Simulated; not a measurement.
# Magnetic state of MnRh from several starts

Does MnRh prefer parallel or opposed moments?

Calculated with an electronic-structure code; PBEsol; plane-wave spin-polarised DFT, collinear, default PAW files, self-consistent single point.

### Step 1. Starting point

The structure is cubic, space group Pm-3m (No. 221). Conventional cell: a = 3.044 Å, b = 3.044 Å, c = 3.044 Å, α = 90.00°, β = 90.00°, γ = 90.00°. Mn has 8 Rh at 2.64 Å nearest. Nearest to Rh lie 8 Mn at 2.64 Å. Farther neighbours are not listed.

### Step 2. Order 1, typed as ferro +

The first start has every moment pointing the same way.

Input file input.yaml:

```yaml
crystal:
  lattice:
    - [3.044, 0.0, 0.0]
    - [0.0, 3.044, 0.0]
    - [0.0, 0.0, 3.044]
  atoms:
    - { symbol: Mn, position: [0.0, 0.0, 0.0], spin: 3.5 }
    - { symbol: Rh, position: [0.5, 0.5, 0.5] }
magnetization:
  spin_polarized: true
kpoints:
  mp_grid: { grid: [12, 12, 12] }
hamiltonian:
  xc: pbesol
scf:
  occupations: { method: fermi_dirac, width: 0.1 }
  lower_state_search: "off"
checkpoint:
  write: ground.run
  compress: false
  write_wavefunctions: false
  write_every: 100000
```

Command:

```console
dft run input.yaml --threads 2 --pin off --max-ram 5120MiB --backend cpu --events-out ev --progress --plain --runs-dir out
```

Then come: order 2, typed as antiferro q=(1/2,1/2,1/2) +−; order 3, typed as antiferro q=(0,0,1/2) +−; run 4 (antiferro q=(0,1/2,1/2) +−); ranking; check by the couplings. Settings of the main run: cutoff 420 eV, 12×12×12 k-mesh, Fermi-Dirac occupations, smearing width 0.1 eV, search for lower states off, start orbitals atoms.

Before running: what should come out for the largest site moment in that state?

Of the runs that finished, the antiferromagnetic state from the start «antiferro q=(0,1/2,1/2) +−» lies lowest, with moments up to 3.53 μB, 1.9 meV a magnetic atom below the next, a ferromagnetic state. The two lowest states lie so close that the mesh, the functional or spin–orbit coupling could swap them. The moments on Mn change by no more than 3 % between the orders, so they keep their size.

| Property | Result |
| --- | --- |
| lowest state found | antiferromagnetic (started as antiferro q=(0,1/2,1/2) +−) |
| largest site moment in that state | 3.53 μB |
| net moment a cell in that state | 0 μB |
| next state | ferromagnetic, 1.92 meV a magnetic atom higher |

A coupling run on the lowest state with moments reads a negative rotation (-59 meV a cell at q = (-0.50, 0.00, 0.29) of its cell, a point of a coarse mesh), so another order, collinear or not, may lie lower; for orders in the ranking the self-consistent energies outweigh this reading. The couplings rank the orders otherwise than the self-consistent runs; why was not tested. The smearing matters: by the energies extrapolated to zero width, «ferro +» would come first. These are free energies at a smearing of 0.1 eV.

[Logs and program files are shortened in this print: banners, set-up blocks, solver, clock and traceback lines can be left out without a mark of their own.]

Measured cost of this study's runs, whether or not they are used above (PBEsol, spin-polarised, MnRh, cutoff 420 eV), all on 2 threads of Arm Neoverse V1, shared host:

| run | atoms | k-mesh | wall time |
| --- | --- | --- | --- |
| SCF | 2 | 12×12×12 | 4.5 s |
| SCF | 4 | 6×12×12 | 6.4 s |
| SCF | 4 | 12×12×6 | 19 s |
| SCF | 4 | 12×6×12 | 18 s |
| SCF, exchange couplings and bands, from a saved state | 4 | 12×6×12 | 35 min |

Each time is that of one step. Some steps read the files of earlier runs, which need not all be listed here.

[Logs are printed without paths, hosts, clocks, repeated set-up lines and the standing remarks that a program may print on its own settings, such as how far it seeks lower states.]

[Hosts, paths, dates, database ids (printed as entryN), source tags and the programs' standing remarks are cut or masked in the printed files.]

[Where a cell is said to come from a database of computed structures, the database is the Materials Project.]
